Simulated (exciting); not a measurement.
# B K-edge absorption of AlBO3, all-electron BSE

Aim: the B K absorption edge of AlBO3 with the electron–hole interaction treated explicitly, and what each term of the kernel does.

Calculated with exciting sodium; X-ray absorption, core-level Bethe-Salpeter equation, exchange and statically screened direct term, Tamm-Dancoff, all-electron LAPW+lo LDA.

## (1) Starting point

The structure is trigonal, space group R-3c (No. 167). Conventional cell: a = 4.464 Å, b = 4.464 Å, c = 13.745 Å, α = 90.00°, β = 90.00°, γ = 120.00°. Nearest to Al lie 6 O at 1.92 Å. Nearest to O lie 1 B at 1.38 Å and 2 Al at 1.92 Å. B has 3 O at 1.38 Å nearest. Farther neighbours and most contacts between anions are not listed.

Structure file:

```cif
data_structure
_symmetry_space_group_name_H-M 'R-3c:H'
_symmetry_Int_Tables_number 167
_cell_length_a 4.4638
_cell_length_b 4.4638
_cell_length_c 13.7450
_cell_angle_alpha 90.000
_cell_angle_beta 90.000
_cell_angle_gamma 120.000
_cell_volume 237.18
loop_
_atom_site_label
_atom_site_type_symbol
_atom_site_symmetry_multiplicity
_atom_site_Wyckoff_symbol
_atom_site_fract_x
_atom_site_fract_y
_atom_site_fract_z
_atom_site_occupancy
Al1 Al 6 b 0.33333 0.66667 0.16667 1
O1 O 18 e 0.35765 0.02431 0.08333 1
B1 B 6 a 0.66667 0.33333 0.08333 1
```

Differences between curves are given as r.m.s. difference over r.m.s. height.

## (2) Ground state

The species files are the program's own, with muffin-tin radii set in the input.

The input, input.xml:

```
<input>
  <title>AlBO3</title>
  <structure speciespath="." autormt="false" epslat="1.0e-5">
    <crystal>
      <basevect>4.2176797368 2.4350785314 8.6580951928</basevect>
      <basevect>-4.2176797368 2.4350785314 8.6580951928</basevect>
      <basevect>0.0000000000 -4.8701570628 8.6580951928</basevect>
    </crystal>
    <species speciesfile="Al.xml" rmt="1.833">
      <atom coord="0.5000000000 0.5000000000 0.5000000000"/>
      <atom coord="0.0000000000 0.0000000000 0.0000000000"/>
    </species>
    <species speciesfile="O.xml" rmt="1.264">
      <atom coord="0.4409800000 0.7500000000 0.0590200000"/>
      <atom coord="0.7500000000 0.0590200000 0.4409800000"/>
      <atom coord="0.0590200000 0.4409800000 0.7500000000"/>
      <atom coord="0.5590200000 0.2500000000 0.9409800000"/>
      <atom coord="0.2500000000 0.9409800000 0.5590200000"/>
      <atom coord="0.9409800000 0.5590200000 0.2500000000"/>
    </species>
    <species speciesfile="B.xml" rmt="1.264">
      <atom coord="0.7500000000 0.7500000000 0.7500000000"/>
      <atom coord="0.2500000000 0.2500000000 0.2500000000"/>
    </species>
  </structure>
  <groundstate do="fromscratch" xctype="LDA_PW" ngridk="3 3 3" rgkmax="6.5" gmaxvr="14" nempty="8" swidth="0.001" maxscl="100" epsengy="1e-5"/>
</input>
```

On the command line:

```
$ OMP_NUM_THREADS=1 mpirun -n 2 exciting
```

Numbers of over 12 decimals in the logs are rounded to 6 here.

Log:

```text
EXCITING SODIUM started
********************************************************************************
* Ground-state run starting from atomic densities                              *
********************************************************************************
+ Starting initialization                                                      +
[... lattice and species ...]
 Spin treatment                             :    spin-unpolarised
 Number of Bravais lattice symmetries       :      12
[...]
+ Self-consistent loop stopped                                                 +
 STATE.OUT is written
********************************************************************************
* Groundstate module stopped                                                   *
********************************************************************************
 Total time spent (seconds)                 :       182.86
- CAUTION! Warnings have been written in file WARNING.OUT !                    -
| EXCITING SODIUM stopped                                                      =
[key lines of the parts left out:]
Total energy                               :      -982.55295816
Fermi energy                               :         0.31631756
```

The job ended after 3.1 min (2 MPI ranks of Arm Neoverse V1, shared host).

The warnings file holds hints only, no warning.

The mesh shows a gap of 5.77 eV. Core levels (Dirac, from the valence top):

```
atom  level  energy (eV)
  Al  1s1/2      -1496.9
  Al  2s1/2       -100.1
   O  1s1/2       -500.2
   B  1s1/2       -170.2
```

## (3) A richer basis for the empty states

Each species file gets more local orbitals, built from u and its energy derivative at 0.15 Ha and u at 0.9 Ha.

input.xml is that of step 2.

The input, SPECIES.xml, added lines:

```
<lo l="L">  <!-- L = 0, 1, 2 -->
  <wf matchingOrder="0" trialEnergy="0.1500" searchE="false"/>
  <wf matchingOrder="1" trialEnergy="0.1500" searchE="false"/>
  <wf matchingOrder="0" trialEnergy="0.9000" searchE="false"/>
</lo>
```

On the command line:

```
$ OMP_NUM_THREADS=1 mpirun -n 2 exciting
```

Log:

```text
EXCITING SODIUM started
********************************************************************************
* Ground-state run starting from atomic densities                              *
********************************************************************************
+ Starting initialization                                                      +
[... lattice and species ...]
 Spin treatment                             :    spin-unpolarised
 Number of Bravais lattice symmetries       :      12
[...]
+ Self-consistent loop stopped                                                 +
 STATE.OUT is written
********************************************************************************
* Groundstate module stopped                                                   *
********************************************************************************
 Total time spent (seconds)                 :       231.54
- CAUTION! Warnings have been written in file WARNING.OUT !                    -
| EXCITING SODIUM stopped                                                      =
[key lines of the parts left out:]
Total energy                               :      -982.55522411
Fermi energy                               :         0.31660172
```

Run time: 3.9 min. Hardware: 2 MPI ranks.

Against the first ground state the total energy moves by -6 meV an atom and the gap by 0.00 eV.

## (4) Screening, kernels and BSE for B atom 9

The absorber has 3 O at 1.38 Å (trigonal planar, site symmetry 32).

Changes to input.xml since step 3:

```diff
@@ -25,3 +25,20 @@
   </structure>
-  <groundstate do="fromscratch" xctype="LDA_PW" ngridk="3 3 3" rgkmax="6.5" gmaxvr="14" nempty="8" swidth="0.001" maxscl="100" epsengy="1e-5"/>
+  <groundstate do="skip" xctype="LDA_PW" ngridk="3 3 3" rgkmax="6.5" gmaxvr="14" nempty="8" swidth="0.001" maxscl="100" epsengy="1e-5"/>
+  <xs xstype="BSE" ngridk="3 3 3" ngridq="3 3 3" vkloff="0.097 0.273 0.493" rgkmax="6.5" nempty="32" gqmax="3" lmaxapwwf="5" lmaxemat="2" broad="0.01654" tevout="true">
+    <energywindow intv="6.023 7.640" points="439"/>
+    <screening screentype="full" nempty="55"/>
+    <BSE xas="true" xasspecies="3" xasatom="1" xasedge="K" bsetype="singlet" nstlxas="1 28"/>
+    <qpointset>
+      <qpoint>0 0 0</qpoint>
+    </qpointset>
+    <plan>
+      <doonly task="xsgeneigvec"/>
+      <doonly task="writepmatxs"/>
+      <doonly task="scrgeneigvec"/>
+      <doonly task="scrwritepmat"/>
+      <doonly task="screen"/>
+      <doonly task="scrcoulint"/>
+      <doonly task="exccoulint"/>
+    </plan>
+  </xs>
 </input>
```

The input, input.xml for the last start (plan only):

```
  <plan>
    <doonly task="bse"/>
  </plan>
```

On the command line:

```
$ OMP_NUM_THREADS=1 mpirun -n 2 exciting
$ OMP_NUM_THREADS=2 exciting
```

Log:

```text
| EXCITING SODIUM started for task xsgeneigvec ( 301)                          =
One-shot GS runs for BSE calculations
One-shot GS runs for k+qmt/2 grids
Info(xsgeneigvec): Generating eigenvectors for Q-point      1
Info(xsgeneigvec): Generation of eigenvectors finished
| EXCITING SODIUM started for task writepmatxs ( 320)                          =
Info(writepmatxs): Momentum matrix elements finished
| EXCITING SODIUM started for task scrgeneigvec ( 401)                         =
One-shot GS runs for BSE calculations
One-shot GS runs for k+qmt/2 grids
[...]
Info(setup_bse_block): Setting up RR part of hamiltonian
Info(setup_bse_block): Singlet spin state
Info(bse): Diagonalizing RR Hamiltonian (TDA)
Info(bse): Invoking Lapack routine ZHEEVR
      1512 eigen solutions found in the interval:
         i1=       1 i2=    1512
Info(bse): Writing excition energies and oscillator strengths to text file.
Info(makespectrum_dist): Making spectrum using formula for coupling with time reversed AR basis.
Info(makespectrum_dist): Using formalism for vanishing momentum transfer.
Info(writederived): Writing quantities derived from the macroscopic dielectric function.
Info(bselauncher): Spectrum finished for iqmt=  1
Info(bselauncher): All done for BSE type singlet
```

It took 26 min on 2 MPI ranks.

Wall time by task: xsgeneigvec 71 s, writepmatxs 11 s, scrgeneigvec 75 s, scrwritepmat 11 s, screen 7.8 min, scrcoulint 9.3 min, exccoulint 6.4 min, bse 4.5 s.

The B K spectrum of B atom 9 (energy from the Kohn–Sham onset, core level to the lowest empty state found on the meshes used, 175.90 eV; the ground-state mesh sets it, and the shifted mesh has its lowest transition 0.07 eV above it; Im ε scaled to the maximum of the singlet run; cut below the end of the band set):

```csv
E (eV),isotropic,ε ⊥ c,ε ∥ c
-8.5,0.02,0.00,0.05
-8.0,0.03,0.00,0.07
-7.5,0.04,0.00,0.10
-7.0,0.05,0.01,0.15
-6.5,0.09,0.01,0.25
-6.0,0.18,0.01,0.52
-5.5,0.47,0.01,1.39
-5.0,1.00,0.01,2.98
-4.5,0.44,0.01,1.30
-4.0,0.17,0.01,0.49
-3.5,0.09,0.01,0.24
-3.0,0.06,0.01,0.14
-2.5,0.04,0.02,0.10
-2.0,0.04,0.02,0.07
-1.5,0.04,0.03,0.05
-1.0,0.04,0.04,0.05
-0.5,0.06,0.07,0.05
0.0,0.08,0.10,0.05
0.5,0.11,0.15,0.04
1.0,0.17,0.24,0.03
1.5,0.31,0.45,0.03
2.0,0.46,0.67,0.02
2.5,0.47,0.69,0.03
3.0,0.46,0.68,0.04
3.5,0.42,0.61,0.04
4.0,0.37,0.54,0.04
4.5,0.31,0.45,0.04
5.0,0.27,0.38,0.05
5.5,0.25,0.35,0.05
6.0,0.24,0.33,0.05
6.5,0.24,0.33,0.06
7.0,0.21,0.28,0.06
7.5,0.17,0.22,0.08
8.0,0.16,0.19,0.10
8.5,0.18,0.19,0.15
9.0,0.18,0.16,0.21
9.5,0.14,0.13,0.16
10.0,0.11,0.10,0.12
10.5,0.10,0.10,0.10
11.0,0.10,0.11,0.08
11.5,0.09,0.10,0.07
12.0,0.08,0.08,0.06
12.5,0.06,0.06,0.06
13.0,0.06,0.05,0.07
13.5,0.07,0.06,0.11
14.0,0.08,0.05,0.14
```

Maxima (height): -5.0 eV (1.00), 2.8 eV (0.47) and 8.7 eV (0.18).

The Hamiltonian has 1512 rows. The lowest groups of eigenvalues and the brightest ones, on the scale above (the program counts from the shifted mesh's onset, 0.07 eV higher). Core spinors bring spin-forbidden partners, so dark means forbidden by spin or by symmetry, and the shifted mesh splits states that symmetry would keep together:

```
energy (eV)  states within 10 meV  relative strength
     -5.503                     1               dark
     -5.016                     1               1.00
     -0.757                     2             9.1e-4
     -0.674                     2             0.0020
     -0.493                     4             0.0047
     -0.418                     2             5.3e-4
      1.646                     1              0.051
      1.822                     1              0.041
      2.040                     1              0.048
      2.080                     1              0.076
      2.332                     1              0.042
      2.608                     1              0.040
```

## (5) Independent particles

Changes to input.xml since step 4:

```diff
@@ -29,3 +29,3 @@
     <screening screentype="full" nempty="55"/>
-    <BSE xas="true" xasspecies="3" xasatom="1" xasedge="K" bsetype="singlet" nstlxas="1 28"/>
+    <BSE xas="true" xasspecies="3" xasatom="1" xasedge="K" bsetype="IP" nstlxas="1 28"/>
     <qpointset>
@@ -34,9 +34,3 @@
     <plan>
-      <doonly task="xsgeneigvec"/>
-      <doonly task="writepmatxs"/>
-      <doonly task="scrgeneigvec"/>
-      <doonly task="scrwritepmat"/>
-      <doonly task="screen"/>
-      <doonly task="scrcoulint"/>
-      <doonly task="exccoulint"/>
+      <doonly task="bse"/>
     </plan>
```

On the command line:

```
$ OMP_NUM_THREADS=2 exciting
```

Log:

```text
| EXCITING SODIUM started for task bse ( 445)                                  =
Info(bselauncher): Init time:    0.688045
Info(bselauncher): Setting up and diagonalizing BSE Hamiltonian.
Info(bselauncher): Using momentum transfer vectors from list :   1 to  1
Info(bselauncher): Distributing qmt-points over   1 processes.
Info(bselauncher): BSE type: IP
Info(bselauncher): Momentum transfer list index: iqmt=  1
Info(bselauncher): Momentum transfer: vqmtl=   0.000   0.000   0.000
Info(bse): Inspecting occupations...
Info(setranges_modxs): Number of non-reduced k-points:       27
[...]
highest unoccupied state:  58
  Opening gap with a scissor of:      0.000/H      0.000/eV
Info(select_transitions): Number of participating transitions:    1512
Info(bse): Selecting transitions...
Info(bse):bsegap (eV):   175.970514
Info(bse): IP requested, nothing much to do
Info(bse): Writing excition energies and oscillator strengths to text file.
Info(makespectrum_dist): Making spectrum using formula for coupling with time reversed AR basis.
Info(makespectrum_dist): Using formalism for vanishing momentum transfer.
Info(writederived): Writing quantities derived from the macroscopic dielectric function.
Info(bselauncher): Spectrum finished for iqmt=  1
Info(bselauncher): All done for BSE type IP
```

Wall time 1.5 s (2 threads).

Maxima (height): 1.0 eV (0.45), 9.1 eV (0.23), 11.2 eV (0.42) and 13.5 eV (0.44). Against the singlet run the r.m.s. difference is 97 %. Moving the earlier curve by +6.2 eV leaves 50 %. The highest maximum lies at 1.0 eV (0.45), against -5.0 eV (1.00).

## (6) Exchange alone

Changes to input.xml since step 5:

```diff
@@ -29,3 +29,3 @@
     <screening screentype="full" nempty="55"/>
-    <BSE xas="true" xasspecies="3" xasatom="1" xasedge="K" bsetype="IP" nstlxas="1 28"/>
+    <BSE xas="true" xasspecies="3" xasatom="1" xasedge="K" bsetype="RPA" nstlxas="1 28"/>
     <qpointset>
```

On the command line:

```
$ OMP_NUM_THREADS=2 exciting
```

Log:

```text
| EXCITING SODIUM started for task bse ( 445)                                  =
Info(bselauncher): Init time:    0.650495
Info(bselauncher): Setting up and diagonalizing BSE Hamiltonian.
Info(bselauncher): Using momentum transfer vectors from list :   1 to  1
Info(bselauncher): Distributing qmt-points over   1 processes.
Info(bselauncher): BSE type: RPA
Info(bselauncher): Momentum transfer list index: iqmt=  1
Info(bselauncher): Momentum transfer: vqmtl=   0.000   0.000   0.000
Info(bse): Inspecting occupations...
Info(setranges_modxs): Number of non-reduced k-points:       27
[...]
Info(setup_bse_block): Setting up RR part of hamiltonian
Info(setup_bse_block): Using RPA approximation
Info(bse): Diagonalizing RR Hamiltonian (TDA)
Info(bse): Invoking Lapack routine ZHEEVR
      1512 eigen solutions found in the interval:
         i1=       1 i2=    1512
Info(bse): Writing excition energies and oscillator strengths to text file.
Info(makespectrum_dist): Making spectrum using formula for coupling with time reversed AR basis.
Info(makespectrum_dist): Using formalism for vanishing momentum transfer.
Info(writederived): Writing quantities derived from the macroscopic dielectric function.
Info(bselauncher): Spectrum finished for iqmt=  1
Info(bselauncher): All done for BSE type RPA
```

It took 6 s on 2 threads.

Maxima (height): 1.7 eV (0.44), 11.4 eV (0.39) and 13.7 eV (0.48). The spectrum differs from the independent-particle run by 19 % r.m.s. Moving the earlier curve by +0.4 eV leaves 8 %. The highest maximum lies at 13.7 eV (0.48), against 1.0 eV (0.45).

## (7) Direct term alone

Changes to input.xml since step 6:

```diff
@@ -29,3 +29,3 @@
     <screening screentype="full" nempty="55"/>
-    <BSE xas="true" xasspecies="3" xasatom="1" xasedge="K" bsetype="RPA" nstlxas="1 28"/>
+    <BSE xas="true" xasspecies="3" xasatom="1" xasedge="K" bsetype="triplet" nstlxas="1 28"/>
     <qpointset>
```

On the command line:

```
$ OMP_NUM_THREADS=2 exciting
```

Log:

```text
| EXCITING SODIUM started for task bse ( 445)                                  =
Info(bselauncher): Init time:    0.651628
Info(bselauncher): Setting up and diagonalizing BSE Hamiltonian.
Info(bselauncher): Using momentum transfer vectors from list :   1 to  1
Info(bselauncher): Distributing qmt-points over   1 processes.
Info(bselauncher): BSE type: triplet
Info(bselauncher): Momentum transfer list index: iqmt=  1
Info(bselauncher): Momentum transfer: vqmtl=   0.000   0.000   0.000
Info(bse): Inspecting occupations...
[...]
Info(setup_bse_block): Setting up RR part of hamiltonian
Info(setup_bse_block): Triplet spin state
Info(bse): Diagonalizing RR Hamiltonian (TDA)
Info(bse): Invoking Lapack routine ZHEEVR
      1512 eigen solutions found in the interval:
         i1=       1 i2=    1512
Info(bse): Writing excition energies and oscillator strengths to text file.
Info(makespectrum_dist): Making spectrum using formula for coupling with time reversed AR basis.
Info(makespectrum_dist): Using formalism for vanishing momentum transfer.
Info(writederived): Writing quantities derived from the macroscopic dielectric function.
Info(bselauncher): Spectrum finished for iqmt=  1
Info(bselauncher): All done for BSE type triplet
```

The job ended after 6 s (2 threads).

Maxima (height): -5.5 eV (1.02), 1.9 eV (0.58) and 8.7 eV (0.16). Against the singlet run the r.m.s. difference is 47 %. Moving the earlier curve by -0.5 eV leaves 9 %. The highest maximum lies at -5.5 eV (1.02), against -5.0 eV (1.00).

## (8) Broadening

Changed against the first singlet run: half width (eV) from 0.45 to 1.35.

Changes to input.xml since step 7:

```diff
@@ -26,6 +26,6 @@
   <groundstate do="skip" xctype="LDA_PW" ngridk="3 3 3" rgkmax="6.5" gmaxvr="14" nempty="8" swidth="0.001" maxscl="100" epsengy="1e-5"/>
-  <xs xstype="BSE" ngridk="3 3 3" ngridq="3 3 3" vkloff="0.097 0.273 0.493" rgkmax="6.5" nempty="32" gqmax="3" lmaxapwwf="5" lmaxemat="2" broad="0.01654" tevout="true">
+  <xs xstype="BSE" ngridk="3 3 3" ngridq="3 3 3" vkloff="0.097 0.273 0.493" rgkmax="6.5" nempty="32" gqmax="3" lmaxapwwf="5" lmaxemat="2" broad="0.04961" tevout="true">
     <energywindow intv="6.023 7.640" points="439"/>
     <screening screentype="full" nempty="55"/>
-    <BSE xas="true" xasspecies="3" xasatom="1" xasedge="K" bsetype="triplet" nstlxas="1 28"/>
+    <BSE xas="true" xasspecies="3" xasatom="1" xasedge="K" bsetype="singlet" nstlxas="1 28"/>
     <qpointset>
```

On the command line:

```
$ OMP_NUM_THREADS=2 exciting
```

Log:

```text
| EXCITING SODIUM started for task bse ( 445)                                  =
Info(bselauncher): Init time:    0.644450
Info(bselauncher): Setting up and diagonalizing BSE Hamiltonian.
Info(bselauncher): Using momentum transfer vectors from list :   1 to  1
Info(bselauncher): Distributing qmt-points over   1 processes.
Info(bselauncher): BSE type: singlet
Info(bselauncher): Momentum transfer list index: iqmt=  1
Info(bselauncher): Momentum transfer: vqmtl=   0.000   0.000   0.000
Info(bse): Inspecting occupations...
[...]
Info(setup_bse_block): Setting up RR part of hamiltonian
Info(setup_bse_block): Singlet spin state
Info(bse): Diagonalizing RR Hamiltonian (TDA)
Info(bse): Invoking Lapack routine ZHEEVR
      1512 eigen solutions found in the interval:
         i1=       1 i2=    1512
Info(bse): Writing excition energies and oscillator strengths to text file.
Info(makespectrum_dist): Making spectrum using formula for coupling with time reversed AR basis.
Info(makespectrum_dist): Using formalism for vanishing momentum transfer.
Info(writederived): Writing quantities derived from the macroscopic dielectric function.
Info(bselauncher): Spectrum finished for iqmt=  1
Info(bselauncher): All done for BSE type singlet
```

Wall time 6 s (2 threads).

Against the singlet run the r.m.s. difference is 42 %. The highest maximum lies at -5.0 eV (0.35), against -5.0 eV (1.00). Only the width of each line changes; the area stays. A table step wider than the lines misses their tops.

| E (eV) | first run | this run |
| --- | --- | --- |
| -12.0 | 0.01 | 0.02 |
| -11.0 | 0.01 | 0.02 |
| -10.0 | 0.01 | 0.03 |
| -9.0 | 0.02 | 0.04 |
| -8.0 | 0.03 | 0.07 |
| -7.0 | 0.05 | 0.12 |
| -6.0 | 0.18 | 0.23 |
| -5.0 | 1.00 | 0.35 |
| -4.0 | 0.17 | 0.23 |
| -3.0 | 0.06 | 0.13 |
| -2.0 | 0.04 | 0.10 |
| -1.0 | 0.04 | 0.10 |
| 0.0 | 0.08 | 0.14 |
| 1.0 | 0.17 | 0.21 |
| 2.0 | 0.46 | 0.31 |
| 3.0 | 0.46 | 0.34 |
| 4.0 | 0.37 | 0.31 |
| 5.0 | 0.27 | 0.26 |
| 6.0 | 0.24 | 0.23 |
| 7.0 | 0.21 | 0.20 |
| 8.0 | 0.16 | 0.17 |
| 9.0 | 0.18 | 0.15 |
| 10.0 | 0.11 | 0.12 |
| 11.0 | 0.10 | 0.10 |
| 12.0 | 0.08 | 0.09 |
| 13.0 | 0.06 | 0.08 |
| 14.0 | 0.08 | 0.07 |

(Continued in part 2 of 2.)

[Banner, clock and machine lines of the logs are left out without a mark of their own.]

[Logs are printed without paths, hosts, clocks, repeated set-up lines and the standing remarks that a program may print on its own settings, such as how far it seeks lower states.]

[Hosts, paths, dates, database ids (printed as entryN), source tags and the programs' standing remarks are cut or masked in the printed files.]
